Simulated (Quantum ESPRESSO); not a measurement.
# LiBr (Fm-3m): phonons against volume, part 2 of 8

Wanted: mode Grüneisen parameters of LiBr and a free-energy fit over volumes.

What experiment has found for this phase:
- volume expansion coefficient 149.4 1e-6/K and heat capacity C_P per formula unit 48.9 J/mol/K near room temperature (given in “High-Throughput Prediction of Finite-Temperature Properties using the Quasi-Harmonic Approximation”, 2016, arXiv:1603.06924)
- volume expansion coefficient 146.7 1e-6/K near room temperature (given in “Descriptors for thermal expansion in solids”, 2017, arXiv:1701.03966)

Quantum ESPRESSO 7.5; DFT LDA, scalar-relativistic, plane waves, GBRV ultrasoft pseudopotentials.

So far. Step 2 (A first coarse run): The start is under -2.8 GPa at this level and looks like an insulator or semiconductor on this mesh.

### 3. Relaxation

The vibrations must be taken about the equilibrium of this functional, not about the starting cell, so the structure is relaxed.

relax.in

```
 &control
    calculation='vc-relax',
    prefix='x',
    outdir='./tmp',
    pseudo_dir='./pseudo',
    tprnfor=.true.,
    tstress=.true.,
    forc_conv_thr=2.0d-05,
    etot_conv_thr=1.0d-07,
    nstep=40,
 /
 &system
    ibrav=0,
    nat=2,
    ntyp=2,
    ecutwfc=45.0,
    ecutrho=270.0,
    occupations='fixed',
    nbnd=7,
 /
 &electrons
    conv_thr=1.0d-11,
    mixing_beta=0.7,
    electron_maxstep=100,
 /
 &ions
 /
 &cell
    press_conv_thr=0.1,
 /
ATOMIC_SPECIES
 Li      6.9400  Li.upf
 Br     79.9040  Br.upf
CELL_PARAMETERS angstrom
     0.000000000    2.750650000    2.750650000
     2.750650000    0.000000000    2.750650000
     2.750650000    2.750650000    0.000000000
ATOMIC_POSITIONS crystal
 Li     0.000000000   0.000000000   0.000000000
 Br     0.500000000   0.500000000   0.500000000
K_POINTS automatic
 8 8 8 0 0 0
```

Started as:

```console
OMP_NUM_THREADS=1 mpirun -n 8 pw.x -nk 8 -in relax.in > relax.out
```

What it wrote:

```text
[banner, memory and clock lines left out]
Program PWSCF v.7.5

     Message from routine setup:
     using ibrav=0 with symmetry is DISCOURAGED, use correct ibrav instead

     G-vector sticks info

     bravais-lattice index     =            0
     lattice parameter (alat)  =       7.3510  a.u.
     unit-cell volume          =     280.8876 (a.u.)^3
     number of atoms/cell      =            2
     number of atomic types    =            2
     number of electrons       =        10.00
     number of Kohn-Sham states=            7
     kinetic-energy cutoff     =      45.0000  Ry
     charge density cutoff     =     270.0000  Ry
     scf convergence threshold =      1.0E-11
     mixing beta               =       0.7000
     number of iterations used =            8  plain     mixing
     energy convergence thresh.=      1.0E-07
     force convergence thresh. =      2.0E-05
     press convergence thresh. =      1.0E-01
     Exchange-correlation=  SLA  PZ   NOGX NOGC
                           (   1   1   0   0   0   0   0)
     nstep                     =           40

     celldm(1)=   7.351047  celldm(2)=   0.000000  celldm(3)=   0.000000
     celldm(4)=   0.000000  celldm(5)=   0.000000  celldm(6)=   0.000000

     crystal axes: (cart. coord. in units of alat)
               a(1) = (   0.000000   0.707107   0.707107 )
               a(2) = (   0.707107   0.000000   0.707107 )
               a(3) = (   0.707107   0.707107   0.000000 )

     reciprocal axes: (cart. coord. in units 2 pi/alat)
               b(1) = ( -0.707107  0.707107  0.707107 )
               b(2) = (  0.707107 -0.707107  0.707107 )
               b(3) = (  0.707107  0.707107 -0.707107 )

     PseudoPot. # 1 for Li read from file:
     ./pseudo/Li.upf
     Pseudo is Ultrasoft, Zval =  3.0
     Using radial grid of  751 points,  5 beta functions with:
                l(1) =   0
                l(2) =   0
                l(3) =   0
                l(4) =   1
                l(5) =   1
     Q(r) pseudized with 10 coefficients,  rinner =    1.150   1.150   1.150

     PseudoPot. # 2 for Br read from file:
     ./pseudo/Br.upf
     Pseudo is Ultrasoft + core correction, Zval =  7.0
     Using radial grid of  879 points,  6 beta functions with:
                l(1) =   0
                l(2) =   0
                l(3) =   1
                l(4) =   1
                l(5) =   2
                l(6) =   2
     Q(r) pseudized with  8 coefficients,  rinner =    1.100   1.100   1.100
                                                       1.100   1.100

     atomic species   valence    mass     pseudopotential
     Li                3.00     6.94000     Li( 1.00)
     Br                7.00    79.90400     Br( 1.00)

     48 Sym. Ops., with inversion, found

   Cartesian axes

     site n.     atom                  positions (alat units)
         1        Li     tau(   1) = (   0.0000000   0.0000000   0.0000000  )
         2        Br     tau(   2) = (   0.7071068   0.7071068   0.7071068  )

     number of k points=    29
                       cart. coord. in units 2pi/alat
        k(    1) = (   0.0000000   0.0000000   0.0000000), wk =   0.0039062
        k(    2) = (   0.0883883   0.0883883  -0.0883883), wk =   0.0312500
        k(    3) = (   0.1767767   0.1767767  -0.1767767), wk =   0.0312500
        k(    4) = (   0.2651650   0.2651650  -0.2651650), wk =   0.0312500
        k(    5) = (  -0.3535534  -0.3535534   0.3535534), wk =   0.0156250
        k(    6) = (   0.1767767   0.0000000   0.0000000), wk =   0.0234375
        k(    7) = (   0.2651650   0.0883883  -0.0883883), wk =   0.0937500
        k(    8) = (   0.3535534   0.1767767  -0.1767767), wk =   0.0937500
        k(    9) = (  -0.2651650  -0.4419417   0.4419417), wk =   0.0937500
        k(   10) = (  -0.1767767  -0.3535534   0.3535534), wk =   0.0937500
        k(   11) = (  -0.0883883  -0.2651650   0.2651650), wk =   0.0937500
        k(   12) = (   0.0000000  -0.1767767   0.1767767), wk =   0.0468750
        k(   13) = (   0.3535534   0.0000000   0.0000000), wk =   0.0234375
        k(   14) = (   0.4419417   0.0883883  -0.0883883), wk =   0.0937500
        k(   15) = (  -0.1767767  -0.5303301   0.5303301), wk =   0.0937500
        k(   16) = (  -0.0883883  -0.4419417   0.4419417), wk =   0.0937500
[...]
Dense  grid:    20995 G-vectors     FFT dimensions: (  40,  40,  40)

     Smooth grid:    11575 G-vectors     FFT dimensions: (  32,  32,  32)

     Initial potential from superposition of free atoms

     starting charge       9.5492, renormalised to      10.0000
     Starting wfcs are    9 randomized atomic wfcs

     per-process dynamical memory:    23.8 Mb

     Self-consistent Calculation

     iteration #  1     ecut=    45.00 Ry     beta= 0.70
     Davidson diagonalization with overlap
     ethr =  1.00E-02,  avg # of iterations =  3.2

     Threshold (ethr) on eigenvalues was too large:
     Diagonalizing with lowered threshold

     Davidson diagonalization with overlap
     ethr =  1.90E-04,  avg # of iterations =  3.5

     total energy              =     -61.08336881 Ry
     estimated scf accuracy    <       0.02038044 Ry

     iteration #  2     ecut=    45.00 Ry     beta= 0.70
     Davidson diagonalization with overlap
     ethr =  2.04E-04,  avg # of iterations =  2.0

     total energy              =     -61.08490914 Ry
     estimated scf accuracy    <       0.00091703 Ry

     iteration #  3     ecut=    45.00 Ry     beta= 0.70
     Davidson diagonalization with overlap
     ethr =  9.17E-06,  avg # of iterations =  5.2

     total energy              =     -61.08515758 Ry
     estimated scf accuracy    <       0.00003039 Ry

     iteration #  4     ecut=    45.00 Ry     beta= 0.70
     Davidson diagonalization with overlap
     ethr =  3.04E-07,  avg # of iterations =  4.1

     total energy              =     -61.08516685 Ry
     estimated scf accuracy    <       0.00000176 Ry

     iteration #  5     ecut=    45.00 Ry     beta= 0.70
     Davidson diagonalization with overlap
     ethr =  1.76E-08,  avg # of iterations =  3.9

     total energy              =     -61.08516762 Ry
     estimated scf accuracy    <       0.00000023 Ry

     iteration #  6     ecut=    45.00 Ry     beta= 0.70
     Davidson diagonalization with overlap
     ethr =  2.34E-09,  avg # of iterations =  2.7

     total energy              =     -61.08516773 Ry
     estimated scf accuracy    <       0.00000002 Ry

     iteration #  7     ecut=    45.00 Ry     beta= 0.70
     Davidson diagonalization with overlap
     ethr =  1.82E-10,  avg # of iterations =  3.6

[...]
PseudoPot. # 2 for Br read from file:
     ./pseudo/Br.upf
     Pseudo is Ultrasoft + core correction, Zval =  7.0
     Using radial grid of  879 points,  6 beta functions with:
                l(1) =   0
                l(2) =   0
                l(3) =   1
                l(4) =   1
                l(5) =   2
                l(6) =   2
     Q(r) pseudized with  8 coefficients,  rinner =    1.100   1.100   1.100
                                                       1.100   1.100

     atomic species   valence    mass     pseudopotential
     Li                3.00     6.94000     Li( 1.00)
     Br                7.00    79.90400     Br( 1.00)

     48 Sym. Ops., with inversion, found

   Cartesian axes

     site n.     atom                  positions (alat units)
         1        Li     tau(   1) = (   0.0000000   0.0000000   0.0000000  )
         2        Br     tau(   2) = (   0.6825302   0.6825302   0.6825302  )

     number of k points=    29
                       cart. coord. in units 2pi/alat
[...]
k(   22) = (   0.3662842   0.1831421   0.0000000), wk =   0.0937500
        k(   23) = (  -0.2747131  -0.4578552   0.6409973), wk =   0.1875000
        k(   24) = (  -0.1831421  -0.3662842   0.5494262), wk =   0.0937500
        k(   25) = (  -0.1831421  -0.5494262   0.7325683), wk =   0.0937500
        k(   26) = (  -0.0915710  -0.4578552   0.6409973), wk =   0.1875000
        k(   27) = (   0.0000000  -0.3662842   0.5494262), wk =   0.0937500
        k(   28) = (  -0.7325683   0.1831421  -0.0000000), wk =   0.0468750
        k(   29) = (  -0.7325683   0.3662842  -0.0000000), wk =   0.0234375

     Dense  grid:    18907 G-vectors     FFT dimensions: (  40,  40,  40)

     Smooth grid:    10369 G-vectors     FFT dimensions: (  32,  32,  32)

     Initial potential from superposition of free atoms

     starting charge       9.5492, renormalised to      10.0000
     Starting wfcs are    9 randomized atomic wfcs

     per-process dynamical memory:    33.5 Mb

     Self-consistent Calculation

[...]
c_bands:  1 eigenvalues not converged
[...]
total energy              =     -61.08781487 Ry
[...]
iteration #  3     ecut=    45.00 Ry     beta= 0.70
     Davidson diagonalization with overlap
     ethr =  8.49E-06,  avg # of iterations =  3.1

     total energy              =     -61.08809170 Ry
     estimated scf accuracy    <       0.00002084 Ry

     iteration #  4     ecut=    45.00 Ry     beta= 0.70
     Davidson diagonalization with overlap
     ethr =  2.08E-07,  avg # of iterations =  3.8

     total energy              =     -61.08810183 Ry
     estimated scf accuracy    <       0.00000131 Ry

     iteration #  5     ecut=    45.00 Ry     beta= 0.70
     Davidson diagonalization with overlap
     ethr =  1.31E-08,  avg # of iterations =  4.0

     total energy              =     -61.08810254 Ry
     estimated scf accuracy    <       0.00000004 Ry

     iteration #  6     ecut=    45.00 Ry     beta= 0.70
     Davidson diagonalization with overlap
     ethr =  4.21E-10,  avg # of iterations =  4.3

     total energy              =     -61.08810258 Ry
     estimated scf accuracy    <          4.0E-09 Ry

     iteration #  7     ecut=    45.00 Ry     beta= 0.70
     Davidson diagonalization with overlap
     ethr =  4.02E-11,  avg # of iterations =  2.9

     total energy              =     -61.08810258 Ry
     estimated scf accuracy    <          1.8E-10 Ry

     iteration #  8     ecut=    45.00 Ry     beta= 0.70
     Davidson diagonalization with overlap
     ethr =  1.77E-12,  avg # of iterations =  4.3

     total energy              =     -61.08810258 Ry
     estimated scf accuracy    <          4.1E-11 Ry

     iteration #  9     ecut=    45.00 Ry     beta= 0.70
     Davidson diagonalization with overlap
     ethr =  4.12E-13,  avg # of iterations =  2.0

     total energy              =     -61.08810258 Ry
     estimated scf accuracy    <          4.9E-13 Ry

     iteration # 10     ecut=    45.00 Ry     beta= 0.70
     Davidson diagonalization with overlap
     ethr =  1.00E-13,  avg # of iterations =  1.8

     End of self-consistent calculation

          k = 0.0000 0.0000 0.0000 (  1243 PWs)   bands (ev):

[...]
k = 0.0916 0.0916-0.0916 (  1291 PWs)   bands (ev):

[...]
k = 0.1831 0.1831-0.1831 (  1305 PWs)   bands (ev):

[...]
k = 0.2747 0.2747-0.2747 (  1287 PWs)   bands (ev):

[...]
k = 0.1831-0.0000 0.0000 (  1299 PWs)   bands (ev):

[...]
k = 0.2747 0.0916-0.0916 (  1300 PWs)   bands (ev):

[...]
k = 0.3663 0.1831-0.1831 (  1292 PWs)   bands (ev):

[...]
k =-0.0916-0.2747 0.2747 (  1295 PWs)   bands (ev):

[...]
k = 0.0000-0.1831 0.1831 (  1303 PWs)   bands (ev):

[...]
k = 0.3663-0.0000 0.0000 (  1299 PWs)   bands (ev):

[...]
k = 0.4579 0.0916-0.0916 (  1287 PWs)   bands (ev):

[...]
k =-0.1831-0.5494 0.5494 (  1287 PWs)   bands (ev):

[...]
k =-0.0916-0.4579 0.4579 (  1285 PWs)   bands (ev):

[...]
k = 0.0000-0.3663 0.3663 (  1304 PWs)   bands (ev):

[...]
k = 0.5494-0.0000 0.0000 (  1282 PWs)   bands (ev):

[...]
k =-0.0916-0.6410 0.6410 (  1291 PWs)   bands (ev):

[...]
k = 0.0000-0.5494 0.5494 (  1288 PWs)   bands (ev):

[...]
k =-0.7326 0.0000-0.0000 (  1298 PWs)   bands (ev):

[...]
k = 0.3663 0.1831 0.0000 (  1291 PWs)   bands (ev):

   -40.4571 -10.7140   0.4986   1.6022   2.2857  10.1247  10.7808

          k =-0.2747-0.4579 0.6410 (  1286 PWs)   bands (ev):

   -40.4565 -10.5196  -0.1152   1.1785   2.0849   9.8979  10.5870

          k =-0.1831-0.3663 0.5494 (  1272 PWs)   bands (ev):

   -40.4562 -10.4341  -0.3842   1.0646   1.9719   9.6979  10.5680

          k =-0.1831-0.5494 0.7326 (  1289 PWs)   bands (ev):

   -40.4562 -10.4294  -0.2230   1.0995   1.6132   9.7609  10.5611

          k =-0.0916-0.4579 0.6410 (  1280 PWs)   bands (ev):

   -40.4560 -10.3414  -0.2167   0.5445   1.5595   9.8894  11.5054

          k = 0.0000-0.3663 0.5494 (  1280 PWs)   bands (ev):

   -40.4561 -10.3808   0.0360   0.3202   1.7780  10.0760  11.2060

          k =-0.7326 0.1831-0.0000 (  1290 PWs)   bands (ev):

   -40.4559 -10.2991  -0.5251   0.9107   1.3375   9.4966  10.3182

          k =-0.7326 0.3663-0.0000 (  1256 PWs)   bands (ev):

   -40.4559 -10.3032   0.1079   0.1079   1.3468  10.9639  11.2467

     highest occupied, lowest unoccupied level (ev):     2.7179    7.8645

!    total energy              =     -61.08810258 Ry
     estimated scf accuracy    <          1.5E-14 Ry

     The total energy is the sum of the following terms:
     one-electron contribution =      -7.00042633 Ry
     hartree contribution      =       6.12441391 Ry
     xc contribution           =     -29.15055625 Ry
     ewald contribution        =     -31.06153392 Ry

     convergence has been achieved in  10 iterations

     Forces acting on atoms (cartesian axes, Ry/au):

     atom    1 type  1   force =    -0.00000000    0.00000000    0.00000000
     atom    2 type  2   force =     0.00000000   -0.00000000   -0.00000000

     Total force =     0.000000     Total SCF correction =     0.000000

     Computing stress (Cartesian axis) and pressure

          total   stress  (Ry/bohr**3)                   (kbar)     P=       -0.06
  -0.00000038   0.00000000  -0.00000000           -0.06        0.00       -0.00
   0.00000000  -0.00000038  -0.00000000            0.00       -0.06       -0.00
  -0.00000000  -0.00000000  -0.00000038           -0.00       -0.00       -0.06

     XML data file, charge density, pseudopotentials, collected wavefunctions
```

Wall time 12 s (8 MPI ranks of Intel Xeon at 2.70GHz, shared host).

Relaxation path:

```csv
step,energy less that of the first step (eV),largest force (eV/Å),volume (Å³)
1,0.0000,0.0000,41.62
2,-0.0099,0.0000,41.03
3,-0.0222,0.0000,40.15
4,-0.0350,0.0000,38.85
5,-0.0401,0.0000,37.25
6,-0.0402,0.0000,37.44
7,-0.0402,0.0000,37.43
8,-0.0399,0.0000,37.43
```

```csv
"conventional cell, symmetrised",before,after,change
a (Å),5.501,5.310,-3.5 %
b (Å),5.501,5.310,-3.5 %
c (Å),5.501,5.310,-3.5 %
volume (Å³/atom),20.81,18.72,-10.1 %
```

The relaxed structure:

```cif
data_structure
_symmetry_space_group_name_H-M 'P 1'
_symmetry_Int_Tables_number 1
_cell_length_a 3.7548
_cell_length_b 3.7548
_cell_length_c 3.7548
_cell_angle_alpha 60.000
_cell_angle_beta 60.000
_cell_angle_gamma 60.000
_cell_volume 37.43
loop_
_atom_site_label
_atom_site_type_symbol
_atom_site_fract_x
_atom_site_fract_y
_atom_site_fract_z
_atom_site_occupancy
Li1 Li 0.00000 0.00000 0.00000 1
Br2 Br 0.50000 0.50000 0.50000 1
```

Numbers from this step:

```
volume per atom   : 18.72 Å³
pressure          : -0.006000 GPa
gap on the k-mesh : 5.147 eV
```

After the last step pw.x solved the final cell once more on a basis chosen for it, which moves the energy without moving the atoms.

(Part 2 of 8 ends here.)

[Logs are printed without paths, hosts, clocks, repeated set-up lines and the standing remarks that a program may print on its own settings, such as how far it seeks lower states.]

[Hosts, paths, dates, database ids (printed as entryN), source tags and the programs' standing remarks are cut or masked in the printed files.]

[A step with changed settings may run another functional than the one named; its input shows which.]

[Of the runs on displaced cells, only some may be shown.]
